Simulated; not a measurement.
# Ta_Al in Al2HgS4 (I-4), charge +2, part 2 of 2

Aim: the structure, spin and electronic states of Ta_Al in Al2HgS4 (I-4) with charge +2. The model is a cell of 56 host atoms with 1 Al taken out and 1 Ta put in.

Plane-wave PAW DFT, PBEsol; relaxation and single points of a defect supercell at fixed charge in a uniform background.

So far: The starting structure; Relaxing the atoms, PBEsol.

### Step 3. Levels and charges at this geometry

Level of this step: plane-wave PAW DFT, PBEsol; single point of a charged defect supercell on the structure relaxed with PBEsol.

This run also reports how far each state near the gap is spread.

File qp2.point/input.yaml:

```yaml
crystal:
  checkpoint: "../qp2.relax.run"
  host: checkpoint
total_charge: 2
basis:
  ecutwfc: 420
  xc_grid: 2
hamiltonian:
  xc: pbesol
kpoints:
  mp_grid: { grid: [1, 1, 1], shift: [0.25, 0.25, 0.25] }
scf:
  occupations: { method: fixed }
  max_iter: 100
output:
  forces: true
  eigenvalues: true
  charged_corrections:
    epsilon: [6.12, 6.12, 5.71]
    static_epsilon: [10.48, 10.48, 9.47]
    defect_position: [0.625, 0.375, 0.75]
  eigenstates: { localisation: true }
  populations: true
  band_densities: [{ bands: [v1, v1] }, { bands: [c1, c1] }]
  write_density: true
  write_potential: true
  volumetric_format: npy
checkpoint:
  read: "../qp2.relax.run"
  write: "../qp2.point.run"
  compress: false
  write_wavefunctions: false
  write_every: 100000
```

Command:

```
$ dft run input.yaml --threads 4 --pin off --max-ram 6594MiB --backend cpu --events-out ev --progress --plain --runs-dir out
```

Numbers of over 12 decimals in the logs are rounded to 6 here.

Log:

```text
[...]
crystal.checkpoint: the structure is that of <dir>, a `relax` run, at its step 7: its result, under pbesol at a charge of 2 e; 56 atoms read, 0 with a starting moment; crystal.structure_sha256 for this input is
[...]
Crystal: 56 atoms, lattice volume = 1238.615 Å³
Basis set: ecut = 420 eV, 24211 PW (Γ), exchange–correlation on 180×180×180 points (8 copies of the dense FFT grid, shifted against one another)
Bands: 260, of which v1, the nominal top of the filled ones, is band 204 counted from 1 (203 counted from 0)
Symmetry: 1 space group operations
[...]
k-points: 1
[...]
Stability of the state it starts from, as read at its close in the unpolarized treatment: not read negative (Ritz values of 1 − χ₀K, real part plus size of imaginary part, from 1.1 to 1.6, by its mixing steps under no symmetry)
[...]
SCF iter   1: F=—  HF=-155393.882517 eV  |F-HF|=—  |Δ(HF+E_count)|=         —  Δρ=2.28e-6  dr2=8.82e-8  ethr=6.84e-11  ⟨swp⟩=3.0  Hψ=631  notcnv=0
[...]
SCF iter   2: F=-155393.882517 eV  HF=-155393.882517 eV  |F-HF|=1.73e-8  |Δ(HF+E_count)|=   1.92e-8  Δρ=1.36e-6  dr2=3.20e-8  ethr=2.16e-11  ⟨swp⟩=7.0  Hψ=1374  notcnv=0
SCF 1 converged in 2 iterations: F = -155393.882517 eV  dr2 = 3.20e-8
[...]
SCF converged after 2 iterations
Free energy (F): -155393.882517 eV
[...]
Internal energy: -155393.882517 eV  (E = F + TS)
E sigma→0 (E₀):  -155393.882517 eV
Fermi energy:    5.080388 eV
[...]
--- Forces (eV/Å), atoms counted from 1 ---
  atom   1  Al    -0.00015244     0.00024542     0.00206662
  atom   2  Al     0.00079690     0.00084161     0.00054470
  [... 6 atoms left out ...]
  atom   9  Al    -0.00055883     0.00099416    -0.00031039
  [... 4 atoms left out ...]
  atom  14  S      0.00246310    -0.00228530    -0.00217572
  [... 15 atoms left out ...]
  atom  30  Al     0.00023224    -0.00060750     0.00048952
  [... 5 atoms left out ...]
  atom  36  Ta    -0.00003841    -0.00107431     0.00086982
  atom  37  Al     0.00209638    -0.00100171     0.00030586
  [... 1 atom left out ...]
  atom  39  S     -0.00228013    -0.00288420     0.00221314
  [... 1 atom left out ...]
  atom  41  S     -0.00342942     0.00239888    -0.00200058
  [... 2 atoms left out ...]
  atom  44  Al    -0.00165096     0.00044914    -0.00002639
  atom  45  Hg     0.00245488     0.00006482     0.00015632
  [... 8 atoms left out ...]
  atom  54  S      0.00184597     0.00258844     0.00193668
  [... 2 atoms left out ...]
  max |Σ_I F_I| component: 1.05e-5 eV/Å
[...]
F Makov-Payne    = n/a  (the rows are of the electrons' constant alone; dft place-levels tells what screens the charge)
[...]
--- Band table (eV) ---
[...]
--- Löwdin populations: 56 sites ---
  site symbol       q [e]
     0     Al      2.4503
     1     Al      2.4302
  [... 6 atoms left out ...]
     8     Al      2.4326
  [... 4 atoms left out ...]
    13      S      6.3045
  [... 15 atoms left out ...]
    29     Al      2.4326
  [... 5 atoms left out ...]
    35     Ta     12.1155
    36     Al      2.4326
  [... 1 atom left out ...]
    38      S      6.3045
  [... 1 atom left out ...]
    40      S      6.3046
  [... 2 atoms left out ...]
    43     Al      2.4326
    44     Hg     18.8466
  [... 8 atoms left out ...]
    53      S      6.3046
  [... 2 atoms left out ...]
  spilling = 0.009215 (of n_electrons = 408.000000)
--- Band densities, each state counted as filled ---
  window                                       electrons  max residual (eV)  cut levels
  bands: [v1, v1]                               2.000000             1.2e-9           0
  bands: [c1, c1]                               2.000000             5.5e-5           0
```

Run time: 17 s. Hardware: 4 threads of Arm Neoverse V1, shared host; peak memory 2.1 GiB.

States next to the filling edge at the first k-point, on the run's own zero (eigenstates.tsv). The participation number counts the atoms that a state is spread over, of 56; bands count from 0.

```csv
spin,band,energy (eV),occupation,participation,largest share on,share
both,198,4.966,2.00,32.2,S46,0.06
both,199,4.981,2.00,28.2,S49,0.07
both,200,5.036,2.00,33.5,S4,0.05
both,201,5.071,2.00,29.3,S25,0.07
both,202,5.075,2.00,34.7,S56,0.05
both,203,5.080,2.00,28.6,S47,0.07
both,204,6.938,0.00,4.4,Ta36,0.46
both,205,7.456,0.00,4.5,Ta36,0.45
both,206,7.980,0.00,9.6,Ta36,0.29
both,207,8.084,0.00,7.7,Ta36,0.33
both,208,8.121,0.00,12.1,Ta36,0.25
```

Under PBEsol at one point at (¼, ¼, ¼), the highest filled state is spread over 29 of 56 atoms, and the lowest empty one, 1.86 eV above it, is spread over 4 of 56 atoms.

Löwdin populations of the atoms near the centre, and their excess over far atoms of the same element, which can also hold differences between inequivalent host sites (the log counts sites from 0):

```csv
atom,distance from the centre (Å),electrons,excess
Ta36,0.01,12.116,-
S14,2.28,6.305,-0.111
S41,2.28,6.305,-0.111
S54,2.29,6.305,-0.111
S39,2.29,6.304,-0.111
Al9,3.83,2.433,-0.015
Al30,3.83,2.433,-0.015
Al44,3.84,2.433,-0.015
```

Smooth density of the highest filled band in the ab plane at fractional z = 0.750, through the centre, with atoms of Al and S and Ta within 0.45 Å of it.

Ten even steps from '0' (0.00 × 1e-2 Å⁻³) to '9' (4.92 × 1e-2 Å⁻³), each cell a mean:
```
100000000000001256410000000000000122
000000000000014632110000000000001220
000000000000014884100000000000001342
000000000000000222100000000000000011
000000000000000000000000000000000000
000010001000000000000000000000000000
000124103210000000000000001000000000
000024402310000000000000001100000000
000001100000000000000000001000000000
000000000000000000000000000000000000
000000000000000000000000000000000000
000000000000000000000000000000000100
000000000000000000000000000000000110
000000000000000000000000000000000000
000000000000000000000000000000000000
000000000000000000000000000000000000
000000000000000000000000000000000000
000010133100000000000000000000000000
000145237510000000000000000000000000
000149713520000000000000000000000000
000013420110000000000000000000000000
000000000000000000000000000000000000
000000000000000110000000000000000000
000000000000001353100000000000000221
```
Columns run along a (12.8 Å), rows up along b (12.8 Å). Atoms in or near the plane, at fractional coordinates: Al at (0.12, 0.37), S at (0.20, 0.20), S at (0.43, 0.43), Al at (0.13, 0.88), S at (0.21, 0.70), S at (0.43, 0.93), Ta at (0.63, 0.38), S at (0.70, 0.20), S at (0.93, 0.43), Al at (0.63, 0.88), S at (0.71, 0.71), S at (0.93, 0.94).

Smooth density of the lowest empty band in the ab plane at fractional z = 0.750, through the centre, with atoms of Al and S and Ta within 0.45 Å of it.

Values in units of 1e-2 Å⁻³, 13 rows by 16 columns, each cell a mean:
```
0.0 0.0 0.0 0.0 0.0 0.0 0.0 0.0 0.0 0.0 0.0 0.0 0.0 0.0 0.0 0.0
0.0 0.0 0.0 0.0 0.0 0.0 0.0 0.0 0.0 0.0 0.0 0.0 0.0 0.0 0.0 0.0
0.0 0.0 0.0 0.0 0.0 0.0 0.0 0.0 0.0 0.0 0.0 0.0 0.0 0.0 0.0 0.0
0.0 0.0 0.0 0.0 0.0 0.0 0.0 0.0 0.0 0.0 0.1 0.1 0.0 0.0 0.0 0.0
0.0 0.0 0.0 0.0 0.0 0.0 0.0 0.0 0.0 0.0 0.0 0.1 0.0 0.0 0.0 0.0
0.0 0.0 0.0 0.0 0.0 0.0 0.0 0.0 0.0 0.0 0.0 0.0 0.0 0.0 0.0 0.0
0.0 0.0 0.0 0.0 0.0 0.1 0.7 0.2 0.3 0.5 0.1 0.0 0.0 0.0 0.1 0.0
0.0 0.0 0.0 0.0 0.0 0.1 0.5 0.2 0.6 5.3 1.6 0.0 0.0 0.0 0.1 0.1
0.0 0.0 0.0 0.0 0.0 0.0 0.0 0.0 0.0 0.8 5.6 1.2 0.1 0.0 0.0 0.0
0.0 0.0 0.0 0.0 0.0 0.0 0.0 0.0 0.0 0.0 0.4 0.4 0.1 0.0 0.0 0.0
0.0 0.0 0.0 0.0 0.0 0.0 0.0 0.0 0.0 0.0 0.3 0.6 0.1 0.0 0.0 0.0
0.0 0.0 0.0 0.0 0.0 0.0 0.0 0.0 0.0 0.0 0.1 0.4 0.1 0.0 0.0 0.0
0.0 0.0 0.0 0.0 0.0 0.0 0.0 0.0 0.0 0.0 0.0 0.0 0.0 0.0 0.0 0.0
```
Columns run along a (12.8 Å), rows up along b (12.8 Å). Atoms in or near the plane, at fractional coordinates: Al at (0.12, 0.37), S at (0.20, 0.20), S at (0.43, 0.43), Al at (0.13, 0.88), S at (0.21, 0.70), S at (0.43, 0.93), Ta at (0.63, 0.38), S at (0.70, 0.20), S at (0.93, 0.43), Al at (0.63, 0.88), S at (0.71, 0.71), S at (0.93, 0.94).

Electrostatic potential energy in the ab plane at fractional z = 0.750, through the centre, with atoms of Al and S and Ta within 0.45 Å of it. With pseudopotentials it is smooth inside the atoms' cores, unlike the true potential.

Values in eV, 13 rows by 16 columns, each cell a mean:
```
 -1  -2   1   9  11   8 -20 -27  -2  -2   1   9  11   8 -20 -27
  1  -7  -6   1  10  10   3  -9   1  -7  -6   1  10  10   3  -9
 10   3  -5   3  10  11  11  11  10   3  -4   3  10  11  11  11
 11   9 -18 -22   4  12  11  11  11   8 -17 -22   4  12  12  11
 11  10  -4 -18   2  12  12  12  11  10  -3 -18   2  12  12  12
 11  10  10  10  11  11  11  11  11  10  10  10  11  12  11  11
  6   7   8  11  11   8 -10 -10   6   4   6  10  11   9 -11 -14
 -4  -8  -6   5  10   8 -15 -27  -8 -26 -24   1  10   9 -10 -25
  7  -5  -7   0   9  10   9   5   4 -20 -29  -7   8  10   9   8
 11   8  -7  -6   9  11  11  11  10   6 -10  -5   9  11  11  11
 11   9 -17 -28   0  12  12  11  11   8 -21 -28   3  12  12  11
 11  10   7   1   8  12  12  12  11  10   6  -1   8  12  12  12
 10  10  10  11  11  11   4   5  10  10  10  11  11  10   4   4
```
Columns run along a (12.8 Å; values clipped at the 3rd and 97th percentile), rows up along b (12.8 Å). Atoms in or near the plane, at fractional coordinates: Al at (0.12, 0.37), S at (0.20, 0.20), S at (0.43, 0.43), Al at (0.13, 0.88), S at (0.21, 0.70), S at (0.43, 0.93), Ta at (0.63, 0.38), S at (0.70, 0.20), S at (0.93, 0.43), Al at (0.63, 0.88), S at (0.71, 0.71), S at (0.93, 0.94).

From the caveats of place-levels on the PBEsol run of this state at one point at (¼, ¼, ¼), each cut to its opening words:

- charge +2: how wide its charge is, is not read beside other atoms or cores, and a band state would take no correction
- charge +2: its displacements don't fall off away from the defect: farther atoms stand 0.036 Å off the host's places

### Step 4. What came out

| Property | Result |
| --- | --- |
| charge | +2 |
| total moment | none, the run has no spin polarisation |
| energy gained in the first finished relaxation of this state as set up | 1.67 eV, from the randomly displaced start |
| largest displacement from the ideal sites | 0.30 Å |
| neighbours of Ta36 | S 2.28, S 2.28, S 2.28, S 2.28, Al 3.83, Al 3.83, Al 3.83, Al 3.83 Å |
| correction by place-levels, image charge and alignment (PBEsol) | 1.01 eV |
| move of Ta36 off its site | 0.00 Å |
| highest filled state at the first k-point | spread over 29 of 56 atoms |
| lowest empty state at the first k-point | 1.86 eV above it, spread over 4 of 56 atoms |

At charge +2 the cell relaxes by 1.67 eV from its start (a figure that depends in part on that start) in its first finished relaxation; after the last one (PBEsol) atoms stand up to 0.30 Å from the ideal sites; at the first k-point the highest filled state is spread over 29 of 56 atoms and the lowest empty one lies 1.86 eV above it. place-levels (PBEsol) holds charge +2 at 0 μB, and puts (+2/+1) at 1.34 eV above the valence top, with a gap of 2.14 eV. The energy fell by 1.673 eV from the randomly displaced start; against the sites as typed, Hg45 ends farthest off, by 0.30 Å, once the mean shift is taken out. What this leaves open: one k-point off the zone centre stands for the whole zone; PBEsol makes the gap too small and tends to spread out bound carriers; spin–orbit coupling, which can matter with heavy atoms, is left out.

[Logs are printed without paths, hosts, clocks, repeated set-up lines and the standing remarks that a program may print on its own settings, such as how far it seeks lower states.]

[Hosts, paths, dates, database ids (printed as entryN), source tags and the programs' standing remarks are cut or masked in the printed files.]

[A defect's name tells the site on which it was built; relaxed atoms can leave that site.]

[For some hosts the program warned that the k-mesh of the response run may be too coarse for force constants and the static dielectric constant; such warnings are not shown here.]
